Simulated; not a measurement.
# AsN (model structure): what the settings do to the optical spectrum

How far do the settings move the optical read-outs of AsN (model structure)? The cell was made here by substitution or stacking, whether or not such a phase is known.

Method: DFT, PBE, plane-wave PAW, default files, scalar-relativistic, independent-particle optical response without local fields.

## 1. The starting structure

The cell holds 2 atoms: 1 As and 1 N. Cell: a = 3.157 Å, b = 3.157 Å, c = 25.879 Å, α = 90.0°, β = 90.0°, γ = 60.0°. All P replaced by N in a single layer of AsP. Vacuum lies along c. The height across the vacuum is the one that the program set for its solve, not the one typed.

Structure file:

```
As N
1.0
     3.15693    0.00000    0.00000
     1.57847    2.73399    0.00000
     0.00000    0.00000   25.87928
As N
1 1
Direct
  0.66667 0.66667 0.35266
  0.00000 0.00000 0.31249
```

## 2. Relaxation

The structure was built or cut out here, so it is relaxed before any spectrum is computed.

This step: DFT, PBE, plane-wave PAW, default files, scalar-relativistic, relaxation.

Input file input.yaml:

```yaml
crystal:
  lattice:
    - [3.15693449, 0.0, 0.0]
    - [1.57846725, 2.73398547, 0.0]
    - [0.0, 0.0, 17.21363121]
  atoms:
    - { symbol: As, position: [0.66666667, 0.66666667, 0.53019821] }
    - { symbol: "N", position: [0.0, 0.0, 0.46980179] }
  periodic: [true, true, false]
kpoints:
  mp_grid: { grid: [10, 10, 1] }
scf:
  occupations: { method: fermi_dirac, width: 0.05 }
hamiltonian:
  xc: pbe
  pseudopotentials: { kind: paw }
output:
  forces: true
  stress: true
relax:
  f_tol: 0.02
  max_steps: 50
  cell: {}
```

The run is started by

```
$ dft run input.yaml --threads 4 --pin off --max-ram 8192MiB --backend cpu --events-out ev --progress --plain --runs-dir out
```

Numbers of over 12 decimals in the logs are rounded to 6 here.

The log of the run:

```text
[...]
F+E_penalty+E_count = -5238.85989819 eV   max|allowed force component| = 1.514e-4 eV/Å   (the final SCF, on the basis selected at the relaxed cell)
  cell:  # Å, volume = 197.1408 Å³
    - [2.965834, -2.712005906767077e-9, 0]
    - [1.482917, 2.568487, 0]
    - [0, 0, 25.879283]
  atoms:
    - { symbol: As, position: [0.666667, 0.666667, 0.350936] }
    - { symbol: N, position: [1.0469725196024996e-18, 1.6438254313773863e-17, 0.314215] }
[key lines of the parts left out:]
SCF converged after 6 iterations
Free energy (F): -5238.859898 eV
Fermi energy:    -5.612953 eV
P = ½ c Tr σ = -0.0079 N/m
```

The job ended after 12 s (4 threads of Intel Xeon Platinum 8488C (Sapphire Rapids), shared host; peak memory 0.61 GiB; 24 s of CPU time).

With the open boundary the program solves in a cell lengthened to 25.9 Å along the normal; volumes below are of that cell.

Relaxation path:

| step | energy less that of the first step (eV) | largest force component (eV/Å) | volume (Å³) |
| --- | --- | --- | --- |
| 1 | 0.0000 | 1.7129 | 223.36 |
| 2 | -0.2580 | 0.6941 | 210.35 |
| 3 | -0.3177 | 0.1820 | 190.44 |
| 4 | -0.3360 | 0.0009 | 198.63 |
| 5 | -0.3369 | 0.0010 | 197.53 |
| 6* | -0.3332 | 0.0009 | 197.53 |
| 7 | -0.3334 | 0.0001 | 197.14 |
| 8* | -0.3333 | 0.0002 | 197.14 |

Relaxation steps marked * repeat the geometry before them on a plane-wave basis chosen anew for their cell, so energy and pressure can jump there.

The run keeps the 6 symmetry operations that it works with, so distortions that break them were not tested.

| cell as run | before | after | change |
| --- | --- | --- | --- |
| a (Å) | 3.157 | 2.966 | -6.1 % |
| b (Å) | 3.157 | 2.966 | -6.1 % |

The atoms that moved most (Å, along periodic axes as changes of fractional coordinates times the final cell, across vacuum about the mean position):

| atom | dx | dy | dz | length |
| --- | --- | --- | --- | --- |
| As1 | 0.000 | 0.000 | -0.045 | 0.045 |
| N2 | 0.000 | 0.000 | 0.045 | 0.045 |

Final coordinates:

```cif
data_structure
_symmetry_space_group_name_H-M 'P 1'
_symmetry_Int_Tables_number 1
_cell_length_a 2.9658
_cell_length_b 2.9658
_cell_length_c 25.8793
_cell_angle_alpha 90.000
_cell_angle_beta 90.000
_cell_angle_gamma 60.000
_cell_volume 197.14
loop_
_atom_site_label
_atom_site_type_symbol
_atom_site_fract_x
_atom_site_fract_y
_atom_site_fract_z
_atom_site_occupancy
As1 As 0.66667 0.66667 0.35094 1
N2 N 0.00000 0.00000 0.31421 1
```

The relaxation ends with a largest force component of 1.5e-4 eV/Å.

## 3. Spectrum

With the density converged, the vertical transitions are summed over the zone.

This step: DFT, PBE, plane-wave PAW, default files, scalar-relativistic, independent-particle optical response without local fields.

Input file input.yaml:

```yaml
crystal:
  lattice:
    - [2.9658337853, -2.7e-09, 0.0]
    - [1.482916895, 2.5684874001, 0.0]
    - [0.0, 0.0, 25.8792834006]
  atoms:
    - { symbol: As, position: [0.6666666667, 0.6666666667, 0.3509363105] }
    - { symbol: "N", position: [0.0, 0.0, 0.3142146886] }
  periodic: [true, true, false]
kpoints:
  mp_grid: { grid: [10, 10, 1] }
scf:
  occupations: { method: fixed }
hamiltonian:
  xc: pbe
  pseudopotentials: { kind: paw }
output:
  optics:
    e_range: [0, 15]
    de: 0.05
    sigma: 0.05
    nscf_kmesh: { grid: [18, 18, 1] }
    bands: { spectra_wanted_up_to: 15 }
```

The log of the run:

```text
[...]
Crystal: 2 atoms, lattice volume = 197.141 Å³
Basis set: ecut = 420 eV, 3783 PW (Γ)
Bands: 14, of which v1, the nominal top of the filled ones, is band 10 counted from 1 (9 counted from 0)
[...]
k-points: 14 of 100 (time reversal used)
[...]
SCF 1 converged in 10 iterations: F = -5238.859913 eV  dr2 = 5.49e-12
[...]
SCF converged after 10 iterations
Free energy (F): -5238.859913 eV
[...]
Fermi energy:    -6.646633 eV
[...]
(head of the table of spectra)
# eps_inf(xx yy zz) = 2.328483 2.328483 1.571096
# eps_inf_bands = all
# eps_inf_summed_bands(xx yy zz) = 2.315742 2.315742 1.555360
# eps_inf_completed(xx yy zz) = 2.328483 2.328483 1.571096
# k_sum = mesh_cells
# eps2_relative_error = 0.0007
# eps_inf_relative_error = 0.0040
# f_sum_n_eff(xx yy zz) = 8.312645 8.312645 7.931990 of n_electrons = 20.000000
# f_sum_n_eff_momentum_only(xx yy zz) = 9.071316 9.071316 8.728398
# n_bands = 39
# n_bands_set_by = photon_energy
# valid_up_to_ev = 19.836006
# evaluated_top_ev = 61.750000
# all_electron_strengths = true
# band_completion = completed
# lanczos_steps = 7
# wanted_up_to_ev = 15.000000
# change_inside_cells = 0.0002 (estimated)
```

The job ended after 13 s (4 threads; peak memory 1 GiB).

Numbers from this step:

| Quantity | Value |
| --- | --- |
| static polarisability along x | 2.736 Å |
| onset (0.5 % absorbance, or the direct gap if higher) | 2.595 eV |
| strongest absorbance peak | 5.367 eV |
| peak absorbance | 28.67 % |
| least direct gap on the mesh | 2.595 eV |
| bands summed | 39 |
| spectra valid up to | 19.84 eV |
| program's estimate of the k-sum error in Im epsilon | 0.07 % |
| electrons in the f-sum | 8.313 |

The absorbance of the free sheet, E ∥ x or y has structure finer than the step of the table below, so its rows give means over 0.5 eV, whole bins alone (the curve runs from 0 to 15 eV). Peaks (eV: height): 4.00: 13.4, 5.35: 27.9, 5.85: 24.7, 7.30: 13.6, 9.05: 14.4.

Absorbance of the free sheet, E ∥ x or y against photon energy; means over each step:

| photon energy (eV) | absorbance of the free sheet, E ∥ x or y (%) |
| --- | --- |
| 2.0 | 0 |
| 2.5 | 1.34 |
| 3.0 | 4.33 |
| 3.5 | 6.54 |
| 4.0 | 8.47 |
| 4.5 | 2.46 |
| 5.0 | 3.55 |
| 5.5 | 20.7 |
| 6.0 | 20.2 |
| 6.5 | 14.5 |
| 7.0 | 10.9 |
| 7.5 | 9.18 |
| 8.0 | 7.33 |
| 8.5 | 6.54 |
| 9.0 | 8.58 |
| 9.5 | 5.58 |
| 10.0 | 4.76 |
| 10.5 | 4.67 |
| 11.0 | 4.49 |
| 11.5 | 3.66 |
| 12.0 | 3.99 |
| 12.5 | 3.06 |
| 13.0 | 2.49 |
| 13.5 | 2.45 |
| 14.0 | 3.05 |
| 14.5 | 3.39 |

## 4. Uniaxial strain, x -2.0 %

How does the response follow a deformation of the cell?

Changes to input.yaml since step 3:

```diff
@@ -2,4 +2,4 @@
   lattice:
-    - [2.9658337853, -2.7e-09, 0.0]
-    - [1.482916895, 2.5684874001, 0.0]
+    - [2.9065171096, -2.7e-09, 0.0]
+    - [1.4532585571, 2.5684874001, 0.0]
     - [0.0, 0.0, 25.8792834006]
```

The log of the run:

```text
[...]
Crystal: 2 atoms, lattice volume = 193.198 Å³
Basis set: ecut = 420 eV, 3731 PW (Γ)
Bands: 14, of which v1, the nominal top of the filled ones, is band 10 counted from 1 (9 counted from 0)
[...]
k-points: 31 of 100 (time reversal used)
[...]
SCF 1 converged in 10 iterations: F = -5238.848742 eV  dr2 = 6.15e-12
[...]
SCF converged after 10 iterations
Free energy (F): -5238.848742 eV
[...]
Fermi energy:    -6.672236 eV
[...]
(head of the table of spectra)
# eps_inf(xx yy zz) = 2.319118 2.324402 1.568873
# eps_inf_bands = all
# eps_inf_summed_bands(xx yy zz) = 2.306400 2.311623 1.553096
# eps_inf_completed(xx yy zz) = 2.319118 2.324402 1.568873
# k_sum = mesh_cells
# eps2_relative_error = 0.0007
# eps_inf_relative_error = 0.0040
# f_sum_n_eff(xx yy zz) = 8.354972 8.341576 7.965544 of n_electrons = 20.000000
# f_sum_n_eff_momentum_only(xx yy zz) = 9.070674 9.069037 8.721971
# n_bands = 39
# n_bands_set_by = photon_energy
# valid_up_to_ev = 20.004350
# evaluated_top_ev = 62.100000
# all_electron_strengths = true
# band_completion = completed
# lanczos_steps = 7
# wanted_up_to_ev = 15.000000
# change_inside_cells = 0.0002 (estimated)
```

Elapsed: 26 s, on 4 threads; peak memory 1.2 GiB.

Numbers from this step:

| Quantity | Value |
| --- | --- |
| static polarisability along x | 2.717 Å |
| onset (0.5 % absorbance, or the direct gap if higher) | 2.580 eV |
| strongest absorbance peak | 5.426 eV |
| peak absorbance | 25.68 % |
| least direct gap on the mesh | 2.580 eV |
| spectra valid up to | 20.00 eV |
| electrons in the f-sum | 8.355 |

The atoms keep their fractional positions in the strained cell; they aren't relaxed.

The static polarisability goes from 2.74 to 2.72 Å, the least direct gap goes from 2.59 to 2.58 eV, the onset goes from 2.59 to 2.58 eV and the strongest peak goes from 5.37 to 5.43 eV, at 2.0 times the base run's time.

## 5. Outcome

* static polarisability along x: 2.74 Å
* onset (0.5 % absorbance, or the direct gap if higher): 2.59 eV
* strongest absorbance peak: 5.37 eV
* peak absorbance: 28.7 %

The static polarisability changes by under 1 % in “uniaxial strain, x -2.0 %”. Lines 0.05 eV wide carry a tail of absorption under the direct gap, past the threshold already at 2.55 eV. Excitons and phonon-assisted transitions are missing, and so are local fields; PBE gaps are as a rule too small, which pulls the onset down and the polarisability up. In the base run ε includes the program's bounded estimate of what the bands above those summed add. In the base run the cell is 25.9 Å high, and the in-plane polarisability is (ε − 1) times that height over 4π; a run in another cell uses its own height.

[Logs are printed without paths, hosts, clocks, repeated set-up lines and the standing remarks that a program may print on its own settings, such as how far it seeks lower states.]

[Hosts, paths, dates, database ids (printed as entryN), source tags and the programs' standing remarks are cut or masked in the printed files.]
